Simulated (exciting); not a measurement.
# CuI (Marshite): the I L₃ edge from the Bethe–Salpeter equation

Aim: the I L₃ absorption edge of CuI (Marshite) with the electron–hole interaction treated explicitly, and what each term of the kernel does.

Calculated with exciting sodium; X-ray absorption, core-level Bethe-Salpeter equation, exchange and statically screened direct term, Tamm-Dancoff, all-electron LAPW+lo PBE.

The database entry behind the starting cell differs from later determinations by our own check (about 0.15 % long (mineral sample)), so it need not match the best structure at ambient conditions.

## 1. The starting structure

The structure is cubic, space group F-43m (No. 216). Conventional cell: a = 6.063 Å, b = 6.063 Å, c = 6.063 Å, α = 90.00°, β = 90.00°, γ = 90.00°. I has 4 Cu at 2.63 Å nearest. Cu has 4 I at 2.63 Å nearest. Farther neighbours and most contacts between anions are not listed.

Structure file:

```cif
data_structure
_symmetry_space_group_name_H-M 'F-43m'
_symmetry_Int_Tables_number 216
_cell_length_a 6.0630
_cell_length_b 6.0630
_cell_length_c 6.0630
_cell_angle_alpha 90.000
_cell_angle_beta 90.000
_cell_angle_gamma 90.000
_cell_volume 222.88
loop_
_atom_site_label
_atom_site_type_symbol
_atom_site_symmetry_multiplicity
_atom_site_Wyckoff_symbol
_atom_site_fract_x
_atom_site_fract_y
_atom_site_fract_z
_atom_site_occupancy
I1 I 4 a 0.00000 0.00000 0.00000 1
Cu1 Cu 4 c 0.25000 0.25000 0.25000 1
```

Differences between curves are given as r.m.s. difference over r.m.s. height.

## 2. The self-consistent potential

The species files are the program's own, with muffin-tin radii set in the input.

Input file input.xml:

```
<input>
  <title>CuI</title>
  <structure speciespath="." autormt="false" epslat="1.0e-5">
    <crystal>
      <basevect>0.0000000000 5.7287047458 5.7287047458</basevect>
      <basevect>5.7287047458 0.0000000000 5.7287047458</basevect>
      <basevect>5.7287047458 5.7287047458 0.0000000000</basevect>
    </crystal>
    <species speciesfile="I.xml" rmt="2.300">
      <atom coord="0.0000000000 0.0000000000 0.0000000000"/>
    </species>
    <species speciesfile="Cu.xml" rmt="2.300">
      <atom coord="0.7500000000 0.7500000000 0.7500000000"/>
    </species>
  </structure>
  <groundstate do="fromscratch" xctype="GGA_PBE" ngridk="4 4 4" rgkmax="7" gmaxvr="14" nempty="8" swidth="0.001" maxscl="100" epsengy="1e-5"/>
</input>
```

Launch:

```console
$ OMP_NUM_THREADS=1 mpirun -n 4 exciting
```

The program printed:

```text
EXCITING SODIUM started
********************************************************************************
* Ground-state run starting from atomic densities                              *
********************************************************************************
+ Starting initialization                                                      +
 Lattice vectors (cartesian) :
      0.0000000000      5.7287047458      5.7287047458
      5.7287047458      0.0000000000      5.7287047458
      5.7287047458      5.7287047458      0.0000000000
 Reciprocal lattice vectors (cartesian) :
     -0.5483949327      0.5483949327      0.5483949327
      0.5483949327     -0.5483949327      0.5483949327
      0.5483949327      0.5483949327     -0.5483949327
 Unit cell volume                           :     376.0099299647
 Brillouin zone volume                      :       0.6596905924
 Species :    1 (I)
     parameters loaded from                 :    I.xml
     name                                   :    iodine
     nuclear charge                         :     -53.00000000
     electronic charge                      :      53.00000000
     atomic mass                            :  231332.69700000
     muffin-tin radius                      :       2.30000000
     # of radial points in muffin-tin       :     400
     atomic positions (lattice) :
       1 :   0.00000000  0.00000000  0.00000000
 Species :    2 (Cu)
     parameters loaded from                 :    Cu.xml
     name                                   :    copper
     nuclear charge                         :     -29.00000000
     electronic charge                      :      29.00000000
     atomic mass                            :  115837.27170000
     muffin-tin radius                      :       2.30000000
     # of radial points in muffin-tin       :     350
     atomic positions (lattice) :
       1 :   0.75000000  0.75000000  0.75000000
 Total number of atoms per unit cell        :       2
 Spin treatment                             :    spin-unpolarised
 Number of Bravais lattice symmetries       :      48
 Number of crystal symmetries               :      24
 k-point grid                               :       4    4    4
 Total number of k-points                   :      10
 k-point set is reduced with crystal symmetries
 R^MT_min * |G+k|_max (rgkmax)              :       7.00000000
 Species with R^MT_min                      :       1 (I)
 Maximum |G+k| for APW functions            :       3.04347826
 Maximum |G| for potential and density      :      14.00000000
 G-vector grid sizes                        :      40    40    40
 Total number of G-vectors                  :   17453
 Maximum angular momentum used for
     APW functions                          :       8
     computing H and O matrix elements      :       8
     potential and density                  :       8
     inner part of muffin-tin               :       2
 Total nuclear charge                       :     -82.00000000
 Total electronic charge                    :      82.00000000
 Total core charge                          :      48.00000000
 Total valence charge                       :      34.00000000
 Number of empty states                     :       8
 Total number of valence states             :      26
 Maximum Hamiltonian size                   :     216
 Maximum number of plane-waves              :     190
 Total number of local-orbitals             :      26
 Exchange-correlation type                  :      20
     Perdew-Burke-Ernzerhof, Phys. Rev. Lett. 77, 3865 (1996)
     Generalised gradient approximation (GGA)
 Smearing scheme                            :    Gaussian
 Smearing width                             :       0.00100000
 Using multisecant Broyden potential mixing
+ Ending initialization                                                        +
********************************************************************************
* Groundstate module started                                                   *
********************************************************************************
 Output level for this task is set to normal
+ Self-consistent loop started                                                 +
 Density and potential initialised from atomic data
+ SCF iteration number :    1                                                  +
 Total energy                               :     -8767.73492076
 _______________________________________________________________
 Fermi energy                               :         0.18780793
 Kinetic energy                             :      9232.69889157
 Coulomb energy                             :    -17751.37165559
 Exchange energy                            :      -244.80879394
 Correlation energy                         :        -4.25336280
 DOS at Fermi energy (states/Ha/cell)       :         0.00000000
 Electron charges :
     core                                   :        48.00000000
     core leakage                           :         0.00147934
     valence                                :        34.00000000
     interstitial                           :         4.21541444
     charge in muffin-tin spheres :
                  atom     1     I          :        49.99498157
                  atom     2    Cu          :        27.78960399
     total charge in muffin-tins            :        77.78458556
     total charge                           :        82.00000000
 Estimated fundamental gap                  :         0.01992651
        valence-band maximum at    1      0.0000  0.0000  0.0000
     conduction-band minimum at    1      0.0000  0.0000  0.0000
[... further iterations ...]
| Convergence targets achieved. Performing final SCF iteration                 +
 Total energy                               :     -8774.10097479
 _______________________________________________________________
 Fermi energy                               :         0.16530968
 Kinetic energy                             :      9228.81165150
 Coulomb energy                             :    -17753.56894849
 Exchange energy                            :      -245.08720520
 Correlation energy                         :        -4.25647260
 DOS at Fermi energy (states/Ha/cell)       :         0.00000000
 Electron charges :
     core                                   :        48.00000000
     core leakage                           :         0.00146126
     valence                                :        34.00000000
     interstitial                           :         4.09815496
     charge in muffin-tin spheres :
                  atom     1     I          :        49.94986300
                  atom     2    Cu          :        27.95198204
     total charge in muffin-tins            :        77.90184504
     total charge                           :        82.00000000
 Estimated fundamental gap                  :         0.04047561
        valence-band maximum at    1      0.0000  0.0000  0.0000
     conduction-band minimum at    1      0.0000  0.0000  0.0000
+ Self-consistent loop stopped                                                 +
 STATE.OUT is written
********************************************************************************
* Groundstate module stopped                                                   *
********************************************************************************
 Total time spent (seconds)                 :        16.08
| EXCITING SODIUM stopped                                                      =
```

Run time: 18 s. Hardware: 4 MPI ranks of Arm Neoverse V1, shared host.

The mesh shows a gap of 1.10 eV. Core levels (Dirac, from the valence top):

```csv
atom,level,energy (eV)
I,2s1/2,-5086.4
I,2p1/2,-4771.9
I,2p3/2,-4473.1
I,3s1/2,-1023.0
I,3p1/2,-893.0
I,3p3/2,-836.8
I,3d3/2,-607.9
I,3d5/2,-596.0
I,4s1/2,-175.9
I,4p1/2,-130.6
I,4p3/2,-119.6
```

## 3. A richer basis for the empty states

Each species file gets more local orbitals, built from u and its energy derivative at 0.15 Ha and u at 0.9 Ha.

input.xml is that of step 2.

Input file SPECIES.xml, added lines:

```
<lo l="L">  <!-- L = 0, 1, 2 -->
  <wf matchingOrder="0" trialEnergy="0.1500" searchE="false"/>
  <wf matchingOrder="1" trialEnergy="0.1500" searchE="false"/>
  <wf matchingOrder="0" trialEnergy="0.9000" searchE="false"/>
</lo>
```

Launch:

```console
$ OMP_NUM_THREADS=1 mpirun -n 4 exciting
```

The program printed:

```text
EXCITING SODIUM started
********************************************************************************
* Ground-state run starting from atomic densities                              *
********************************************************************************
+ Starting initialization                                                      +
[... lattice and species ...]
 Spin treatment                             :    spin-unpolarised
 Number of Bravais lattice symmetries       :      48
[...]
valence-band maximum at    1      0.0000  0.0000  0.0000
     conduction-band minimum at    1      0.0000  0.0000  0.0000
+ Self-consistent loop stopped                                                 +
 STATE.OUT is written
********************************************************************************
* Groundstate module stopped                                                   *
********************************************************************************
 Total time spent (seconds)                 :        15.34
| EXCITING SODIUM stopped                                                      =
[key lines of the parts left out:]
Total energy                               :     -8774.10169300
Fermi energy                               :         0.16585931
```

Wall time 16 s (4 MPI ranks).

Against the first ground state the total energy moves by -10 meV an atom and the gap by -0.01 eV.

(Continued in part 2 of 3.)

[Banner, clock and machine lines of the logs are left out without a mark of their own.]

[Logs are printed without paths, hosts, clocks, repeated set-up lines and the standing remarks that a program may print on its own settings, such as how far it seeks lower states.]

[Hosts, paths, dates, database ids (printed as entryN), source tags and the programs' standing remarks are cut or masked in the printed files.]
